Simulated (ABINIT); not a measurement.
# P (Cmce): Bethe-Salpeter spectra with ABINIT, part 2 of 2

Wanted: excitons and ε₂ of P (Cmce), with cost.

ABINIT 10.8.3; PBE and many-body steps on it, plane waves. Known limits of the many-body steps: not at the basis limit; mesh may overstate the screening; coarse k mesh; bindings not settled in the k mesh.

So far. Step 4 (Self-energy, 4×4×4 mesh, 157 bands, screening to 149.7 …): The gap on the mesh goes from 0.31 eV to 0.05 eV, a correction of −0.26 eV. Step 6 (Empty states on the mesh, 6×6×4 mesh, 26 bands): On this mesh the gap is 0.524 eV.

## 7. Denser, shifted k mesh (6×6×4)

This step: Bethe-Salpeter equation on PBE with a scissors shift, plane waves, norm-conserving pseudopotentials.

File run.abi:

```
acell 3*1.0 Angstrom
rprim 
  1.658200000000 -5.242000000000 0.000000000000
  1.658200000000 5.242000000000 0.000000000000
  0.000000000000 0.000000000000 4.379300000000
ntypat 1
znucl 15
natom 4
typat 1 1 1 1
xred 
  0.898380000000 0.101620000000 0.080680000000
  0.601620000000 0.398380000000 0.580680000000
  0.101620000000 0.898380000000 0.919320000000
  0.398380000000 0.601620000000 0.419320000000
pp_dirpath "pseudos"
pseudos "P.upf"
ecut 18
ngkpt 6 6 4
nshiftk 1
shiftk 0.11 0.21 0.31
kptopt 3
chksymbreak 0
istwfk *1
occopt 1
irdwfk 1
optdriver 99
bs_calctype 1
mbpt_sciss -0.261 eV
bs_loband 5
nband 17
bs_exchange_term 1
bs_coulomb_term 21
bs_coupling 0
bs_algorithm 2
bs_freq_mesh 0 6 0.05 eV
zcut 0.15 eV
ecuteps 3
ecutwfn 12
inclvkb 2
mdf_epsinf 27.85
irdden 1
bs_haydock_niter 300
bs_haydock_tol -0.02 0
indata_prefix "in"
outdata_prefix "out"
tmpdata_prefix "tmp"
```

The run is started by

```bash
$ OMP_NUM_THREADS=1 mpirun -n 4 abinit run.abi > log
```

Numbers of over 12 decimals in the logs are rounded to 6 here.

What it wrote:

```text
.Version 10.8.3 of ABINIT. v10.8.2 released Aug 2026.

 Symmetries : space group Cm c a (# 64); Bravais oC (1-face-center ortho.)
[... echo of the input left out ...]
== DATASET  1 ==================================================================
-   mpi_nproc: 4, omp_nthreads: 1 (-1 if OMP is not activated)

--- !DatasetInfo
iteration_state: {dtset: 1, }
dimensions: {natom: 4, nkpt: 144, mband: 17, nsppol: 1, nspinor: 1, nspden: 1, mpw: 1035, }
cutoff_energies: {ecut:  12.0, pawecutdg:  -1.0, }
electrons: {nelect:   2.00000000E+01, charge:   0.00000000E+00, occopt:   1.00000000E+00, tsmear:   1.00000000E-02, }

 Exciton: Calculation of dielectric properties by solving the Bethe-Salpeter equation
 in frequency domain and reciprocal space on a transitions basis set.
 Based on a program developed by L. Reining, V. Olevano, F. Sottile,
 S. Albrecht, and G. Onida. Incorporated in ABINIT by M. Giantomassi.

.Using double precision arithmetic ; gwpc =  8

[... cell and pseudopotentials left out ...]
--------------------------------------------------------------------------------

 ==== K-mesh for the wavefunctions ====
 Number of points in the irreducible wedge :   144
[... list of points left out ...]
 Together with  8 symmetry operations and time-reversal symmetry
 yields   144 points in the full Brillouin Zone.

 ==== Q-mesh for the screening function ====
 Number of points in the irreducible wedge :    39
[... list of points left out ...]
 Together with  8 symmetry operations and time-reversal symmetry
 yields   144 points in the full Brillouin Zone.

 vcoul_init : cutoff-mode = AUXILIARY_FUNCTION
 q-points for optical limit:   1
     1)      0.000010    0.000020    0.000030
 setmesh: FFT mesh size selected  =    18x   18x   24
[...]
q = (  0.950992  0.000000  0.000000) [r.l.u.]
 q = (  0.000000  0.950992  0.000000) [r.l.u.]
 q = (  0.000000  0.000000  1.317115) [r.l.u.]
 q = (  0.498719  0.498719  0.000000) [r.l.u.]
 q = ( -1.576580  1.576580  0.000000) [r.l.u.]
 q = (  0.000000  0.000000  1.317115) [r.l.u.]
 Number of electrons calculated from density =   19.9995; Expected =   20.0000
 average of density, n =  0.038927
 r_s =    1.8304
 omega_plasma =   19.0319 [eV]

. Writing resonant excitonic Hamiltonian on file out_BSR; file size=   0.27 [Gb].
 Writing KS-RPA macroscopic dielectric function without local fields to file: out_RPA_NLF_MDF
 Writing GW-RPA macroscopic dielectric function without local fields to file: out_GW_NLF_MDF
 >>> Haydock algorithm converged twice within haydock_tol=  -2.00E-02 after 208 iterations.
 >>> Haydock algorithm converged twice within haydock_tol=  -2.00E-02 after 209 iterations.
 >>> Haydock algorithm converged twice within haydock_tol=  -2.00E-02 after 198 iterations.
 >>> Haydock algorithm converged twice within haydock_tol=  -2.00E-02 after 190 iterations.
 >>> Haydock algorithm converged twice within haydock_tol=  -2.00E-02 after 185 iterations.
 >>> Haydock algorithm converged twice within haydock_tol=  -2.00E-02 after 189 iterations.
 Writing EXC Macroscopic dielectric function to file: out_EXC_MDF

 Macroscopic dielectric function:
 omega [eV] <KS_RPA_nlf>  <GW_RPA_nlf>  <BSE>
   0.0000  14.9032   0.0000  16.3608   0.0000  16.9995   0.0000
   0.0500  14.9095   0.0426  16.3725   0.1147  17.0122   0.1605
   0.1000  14.9285   0.0867  16.4066   0.2404  17.0473   0.3389
[...]
0.4000  15.3385   0.5281  16.2717   1.5904  16.5875   1.8951
   0.4500  15.4487   0.6879  16.0847   1.7789  16.2787   2.0126

== END DATASET(S) ==============================================================
================================================================================

 -outvars: echo values of variables after computation  --------
           etotal      0.0000000000E+00
            nband          17
             nkpt         144
          spgroup          64
 [... the other variables as echoed above ...]

 Calculation completed.
```

Elapsed: 7.8 min, on 4 MPI ranks of Arm Neoverse V2, shared host; peak memory 1.6 GiB.

Numbers from this step:

| Item | Value |
| --- | --- |
| direct gap of the transition levels | 0.3460 eV |
| transitions in the window | 6048 |
| Coulomb term of one mesh cell | 0.06610 eV |

## 8. Empty states on the mesh, 8×8×6 mesh, 26 bands

This step: DFT, PBE, plane waves, norm-conserving pseudopotentials.

Edit run.abi of step 7 so:

```diff
@@ -17,3 +17,3 @@
 ecut 18
-ngkpt 6 6 4
+ngkpt 8 8 6
 nshiftk 1
@@ -22,23 +22,10 @@
 chksymbreak 0
+iscf -2
+irdden 1
 istwfk *1
-occopt 1
-irdwfk 1
-optdriver 99
-bs_calctype 1
-mbpt_sciss -0.261 eV
-bs_loband 5
-nband 17
-bs_exchange_term 1
-bs_coulomb_term 21
-bs_coupling 0
-bs_algorithm 2
-bs_freq_mesh 0 6 0.05 eV
-zcut 0.15 eV
-ecuteps 3
-ecutwfn 12
-inclvkb 2
-mdf_epsinf 27.85
-irdden 1
-bs_haydock_niter 300
-bs_haydock_tol -0.02 0
+nband 26
+nbdbuf 4
+tolwfr 1e-09
+nstep 60
+prtvol 0
 indata_prefix "in"
```

What it wrote:

```text
.Version 10.8.3 of ABINIT. v10.8.2 released Aug 2026.

 Symmetries : space group Cm c a (# 64); Bravais oC (1-face-center ortho.)
[... echo of the input left out ...]
== DATASET  1 ==================================================================
-   mpi_nproc: 4, omp_nthreads: 1 (-1 if OMP is not activated)

--- !DatasetInfo
iteration_state: {dtset: 1, }
dimensions: {natom: 4, nkpt: 384, mband: 26, nsppol: 1, nspinor: 1, nspden: 1, mpw: 1889, }
cutoff_energies: {ecut:  18.0, pawecutdg:  -1.0, }
[...]
0.12305    0.16408    0.24978    0.26576    0.29198    0.32273    0.40382    0.43285
   0.48506    0.48515    0.49152    0.51827    0.53539    0.54257    0.58045    0.62820
   0.64211    0.67627
 prteigrs : prtvol=0 or 1, do not print more k-points.

== END DATASET(S) ==============================================================
================================================================================

 -outvars: echo values of variables after computation  --------
            nband          26
             nkpt         384
          spgroup          64
 [... the other variables as echoed above ...]

 Calculation completed.
```

The job ended after 67 s (4 MPI ranks; peak memory 0.53 GiB).

Numbers from this step:

- gap: 0.2705 eV
- k of the valence top: -0.4862, 0.4013, 0.0517
- k of the conduction bottom: 0.1388, -0.4737, 0.0517
- least direct gap: 0.4250 eV
- k points computed: 384
- lowest point of the top converged band, above the valence top: 8.653 eV

On this mesh the gap is 0.270 eV.

## 9. Denser, shifted k mesh (8×8×6)

This step: Bethe-Salpeter equation on PBE with a scissors shift, plane waves, norm-conserving pseudopotentials.

Edit run.abi of step 8 so:

```diff
@@ -22,10 +22,23 @@
 chksymbreak 0
-iscf -2
+istwfk *1
+occopt 1
+irdwfk 1
+optdriver 99
+bs_calctype 1
+mbpt_sciss -0.261 eV
+bs_loband 7
+nband 14
+bs_exchange_term 1
+bs_coulomb_term 21
+bs_coupling 0
+bs_algorithm 2
+bs_freq_mesh 0 6 0.05 eV
+zcut 0.15 eV
+ecuteps 3
+ecutwfn 12
+inclvkb 2
+mdf_epsinf 27.85
 irdden 1
-istwfk *1
-nband 26
-nbdbuf 4
-tolwfr 1e-09
-nstep 60
-prtvol 0
+bs_haydock_niter 300
+bs_haydock_tol -0.02 0
 indata_prefix "in"
```

What it wrote:

```text
.Version 10.8.3 of ABINIT. v10.8.2 released Aug 2026.

 Symmetries : space group Cm c a (# 64); Bravais oC (1-face-center ortho.)
[... echo of the input left out ...]
== DATASET  1 ==================================================================
-   mpi_nproc: 4, omp_nthreads: 1 (-1 if OMP is not activated)

--- !DatasetInfo
iteration_state: {dtset: 1, }
dimensions: {natom: 4, nkpt: 384, mband: 14, nsppol: 1, nspinor: 1, nspden: 1, mpw: 1036, }
cutoff_energies: {ecut:  12.0, pawecutdg:  -1.0, }
electrons: {nelect:   2.00000000E+01, charge:   0.00000000E+00, occopt:   1.00000000E+00, tsmear:   1.00000000E-02, }

 Exciton: Calculation of dielectric properties by solving the Bethe-Salpeter equation
 in frequency domain and reciprocal space on a transitions basis set.
 Based on a program developed by L. Reining, V. Olevano, F. Sottile,
 S. Albrecht, and G. Onida. Incorporated in ABINIT by M. Giantomassi.

.Using double precision arithmetic ; gwpc =  8

[... cell and pseudopotentials left out ...]
--------------------------------------------------------------------------------

 ==== K-mesh for the wavefunctions ====
 Number of points in the irreducible wedge :   384
[... list of points left out ...]
 Together with  8 symmetry operations and time-reversal symmetry
 yields   384 points in the full Brillouin Zone.

 ==== Q-mesh for the screening function ====
 Number of points in the irreducible wedge :    84
[... list of points left out ...]
 Together with  8 symmetry operations and time-reversal symmetry
 yields   384 points in the full Brillouin Zone.

 vcoul_init : cutoff-mode = AUXILIARY_FUNCTION
 q-points for optical limit:   1
     1)      0.000010    0.000020    0.000030
 setmesh: FFT mesh size selected  =    18x   18x   24
[...]
q = (  0.950992  0.000000  0.000000) [r.l.u.]
 q = (  0.000000  0.950992  0.000000) [r.l.u.]
 q = (  0.000000  0.000000  1.317115) [r.l.u.]
 q = (  0.498719  0.498719  0.000000) [r.l.u.]
 q = ( -1.576580  1.576580  0.000000) [r.l.u.]
 q = (  0.000000  0.000000  1.317115) [r.l.u.]
 Number of electrons calculated from density =   19.9995; Expected =   20.0000
 average of density, n =  0.038927
 r_s =    1.8304
 omega_plasma =   19.0319 [eV]

. Writing resonant excitonic Hamiltonian on file out_BSR; file size=   0.28 [Gb].
 Writing KS-RPA macroscopic dielectric function without local fields to file: out_RPA_NLF_MDF
 Writing GW-RPA macroscopic dielectric function without local fields to file: out_GW_NLF_MDF
 >>> Haydock algorithm converged twice within haydock_tol=  -2.00E-02 after 190 iterations.
 >>> Haydock algorithm converged twice within haydock_tol=  -2.00E-02 after 180 iterations.
 >>> Haydock algorithm converged twice within haydock_tol=  -2.00E-02 after 152 iterations.
 >>> Haydock algorithm converged twice within haydock_tol=  -2.00E-02 after 193 iterations.
 >>> Haydock algorithm converged twice within haydock_tol=  -2.00E-02 after 155 iterations.
 >>> Haydock algorithm converged twice within haydock_tol=  -2.00E-02 after 152 iterations.
 Writing EXC Macroscopic dielectric function to file: out_EXC_MDF

 Macroscopic dielectric function:
 omega [eV] <KS_RPA_nlf>  <GW_RPA_nlf>  <BSE>
   0.0000  14.3836   0.0000  16.4358   0.0000  17.2664   0.0000
   0.0500  14.3972   0.1197  16.3868   0.6119  17.1389   0.8065
   0.1000  14.4376   0.2498  16.1887   1.2498  16.7274   1.5198
[...]
0.4000  14.4356   2.1522  14.3322   1.8071  14.9907   2.0105
   0.4500  13.9265   2.4192  14.2521   1.9080  14.8058   2.1002

== END DATASET(S) ==============================================================
================================================================================

 -outvars: echo values of variables after computation  --------
           etotal      0.0000000000E+00
            nband          14
             nkpt         384
          spgroup          64
 [... the other variables as echoed above ...]

 Calculation completed.
```

It took 8.3 min on 4 MPI ranks; peak memory 3 GiB.

This step gave:

```yaml
direct_gap_of_the_transition_levels: 0.1645 eV
transitions_in_the_window: 6144
coulomb_term_of_one_mesh_cell: 0.04766 eV
```

## 10. Two recursion steps

Edit run.abi of step 9 so:

```diff
@@ -17,6 +17,6 @@
 ecut 18
-ngkpt 8 8 6
+ngkpt 4 4 4
 nshiftk 1
-shiftk 0.11 0.21 0.31
-kptopt 3
+shiftk 0 0 0
+kptopt 1
 chksymbreak 0
@@ -28,17 +28,15 @@
 mbpt_sciss -0.261 eV
-bs_loband 7
+bs_loband 9
 nband 14
 bs_exchange_term 1
-bs_coulomb_term 21
+bs_coulomb_term 11
 bs_coupling 0
 bs_algorithm 2
-bs_freq_mesh 0 6 0.05 eV
+bs_freq_mesh 0 3 0.05 eV
 zcut 0.15 eV
-ecuteps 3
+ecuteps 4
 ecutwfn 12
 inclvkb 2
-mdf_epsinf 27.85
-irdden 1
-bs_haydock_niter 300
-bs_haydock_tol -0.02 0
+irdscr 1
+bs_haydock_niter 2
 indata_prefix "in"
```

What it wrote:

```text
.Version 10.8.3 of ABINIT. v10.8.2 released Aug 2026.

 Symmetries : space group Cm c a (# 64); Bravais oC (1-face-center ortho.)
[... echo of the input left out ...]
== DATASET  1 ==================================================================
-   mpi_nproc: 4, omp_nthreads: 1 (-1 if OMP is not activated)

--- !DatasetInfo
iteration_state: {dtset: 1, }
dimensions: {natom: 4, nkpt: 21, mband: 14, nsppol: 1, nspinor: 1, nspden: 1, mpw: 1044, }
cutoff_energies: {ecut:  12.0, pawecutdg:  -1.0, }
electrons: {nelect:   2.00000000E+01, charge:   0.00000000E+00, occopt:   1.00000000E+00, tsmear:   1.00000000E-02, }

 Exciton: Calculation of dielectric properties by solving the Bethe-Salpeter equation
 in frequency domain and reciprocal space on a transitions basis set.
 Based on a program developed by L. Reining, V. Olevano, F. Sottile,
 S. Albrecht, and G. Onida. Incorporated in ABINIT by M. Giantomassi.

.Using double precision arithmetic ; gwpc =  8

[... cell and pseudopotentials left out ...]
--------------------------------------------------------------------------------

 ==== K-mesh for the wavefunctions ====
 Number of points in the irreducible wedge :    21
[... list of points left out ...]
 Together with  8 symmetry operations and time-reversal symmetry
 yields    64 points in the full Brillouin Zone.

 ==== Q-mesh for the screening function ====
 Number of points in the irreducible wedge :    21
[... list of points left out ...]
 Together with  8 symmetry operations and time-reversal symmetry
 yields    64 points in the full Brillouin Zone.

 vcoul_init : cutoff-mode = AUXILIARY_FUNCTION
 q-points for optical limit:   1
     1)      0.000010    0.000020    0.000030
 setmesh: FFT mesh size selected  =    18x   18x   24
[...]
q = (  0.950992  0.000000  0.000000) [r.l.u.]
 q = (  0.000000  0.950992  0.000000) [r.l.u.]
 q = (  0.000000  0.000000  1.317115) [r.l.u.]
 q = (  0.498719  0.498719  0.000000) [r.l.u.]
 q = ( -1.576580  1.576580  0.000000) [r.l.u.]
 q = (  0.000000  0.000000  1.317115) [r.l.u.]
 Number of electrons calculated from density =   19.9995; Expected =   20.0000
 average of density, n =  0.038927
 r_s =    1.8304
 omega_plasma =   19.0319 [eV]

. Writing resonant excitonic Hamiltonian on file out_BSR; file size=   0.00 [Gb].
 Writing KS-RPA macroscopic dielectric function without local fields to file: out_RPA_NLF_MDF
 Writing GW-RPA macroscopic dielectric function without local fields to file: out_GW_NLF_MDF
 WARNING: Haydock algorithm did not converge within   2.00E-02 after 2 iterations.
 WARNING: Haydock algorithm did not converge within   2.00E-02 after 2 iterations.
 WARNING: Haydock algorithm did not converge within   2.00E-02 after 2 iterations.
 WARNING: Haydock algorithm did not converge within   2.00E-02 after 2 iterations.
 WARNING: Haydock algorithm did not converge within   2.00E-02 after 2 iterations.
 WARNING: Haydock algorithm did not converge within   2.00E-02 after 2 iterations.
 Writing EXC Macroscopic dielectric function to file: out_EXC_MDF

 Macroscopic dielectric function:
 omega [eV] <KS_RPA_nlf>  <GW_RPA_nlf>  <BSE>
   0.0000  19.0796   0.0000  17.4026   0.0000  12.1004   0.0000
   0.0500  19.1328   1.3721  15.5655   4.1162  11.9894  -0.1163
   0.1000  19.2470   2.9597  12.1090   5.3671  11.7932  -0.3865
[...]
0.4000   5.6551   9.4565   8.8889   1.1035  11.0107  -2.2603
   0.4500   4.7636   6.8714   9.0364   0.9674  10.8448  -2.5092

== END DATASET(S) ==============================================================
================================================================================

 -outvars: echo values of variables after computation  --------
           etotal      0.0000000000E+00
            nband          14
             nkpt          21
          spgroup          64
 [... the other variables as echoed above ...]

 Calculation completed.
```

Wall time 7 s (4 MPI ranks); peak memory 0.42 GiB.

The run ended normally, though the input holds a fault or crude settings.

The fault put into this input: two recursion steps.

## 11. The runs together

Times are wall times on 4 MPI ranks of Arm Neoverse V2, shared host, good to a factor of about two.

| run | mesh | transitions | broadening (eV) | direct gap (eV) | lowest state (eV) | binding (eV) | mesh cell's term (eV) | tallest peak (eV) | height | time |
| --- | --- | --- | --- | --- | --- | --- | --- | --- | --- | --- |
| RPA with local fields (no direct term) | 4×4×4 | 2304 | 0.15 | 0.050 | - | - | - | 4.25 | 16.9 | 7.4 s |
| denser, shifted k mesh (6×6×4) | 6×6×4 | 6048 | 0.15 | 0.346 | - | - | 0.066 | 3.10 | 18.3 | 7.8 min |
| denser, shifted k mesh (8×8×6) | 8×8×6 | 6144 | 0.15 | 0.164 | - | - | 0.048 | 3.95 | 17.1 | 8.3 min |

## 12. What came out

| Property | Result |
| --- | --- |
| RPA with local fields (no direct term) | tallest peak 4.2 eV |
| denser, shifted k mesh (6×6×4) | tallest peak 3.1 eV |
| denser, shifted k mesh (8×8×6) | tallest peak 4.0 eV |

What this shows: Denser, shifted k mesh (6×6×4), against «RPA with local fields (no direct term)»: the tallest peak goes from 4.25 eV to 3.10 eV (keys changed: ngkpt, shiftk, kptopt, nband, bs_coulomb_term, ecuteps, irdscr, mdf_epsinf, irdden and the band window). Denser, shifted k mesh (8×8×6), against «denser, shifted k mesh (6×6×4)»: the tallest peak goes from 3.10 eV to 3.95 eV (keys changed: ngkpt, bs_loband, nband and the band window). A rigid shift treats all transitions alike. In the G0W0 table the openings from the upper filled bands to the empty bands at the same k run from −0.26 to +0.65 eV (median +0.48), where the shift is −0.26 eV, so peaks stand off by such differences. Lines within a few meV of each other can be one level split by numerical noise, or distinct levels. Screening is static and electronic alone, and only transitions inside the band window count.

[Paths, hosts, dates, memory and timing lines, banners, echoed tables and standing remarks are left out of the program output.]

[Logs are printed without paths, hosts, clocks, repeated set-up lines and the standing remarks that a program may print on its own settings, such as how far it seeks lower states.]

[Runs of the session that timed out or met a known fault of the program may be left out.]

[Hosts, paths, dates, database ids (printed as entryN), source tags and the programs' standing remarks are cut or masked in the printed files.]

[G0W0 gaps are taken among the corrected bands and points alone; a level outside them can change the order at an edge.]

[Where the unnamed code stands beside ABINIT at settings called matched, ABINIT's density can come from a denser mesh and the files from another edition; pairs whose starting gaps differed by over 0.03 eV were left out, so agreement reads better than it is.]
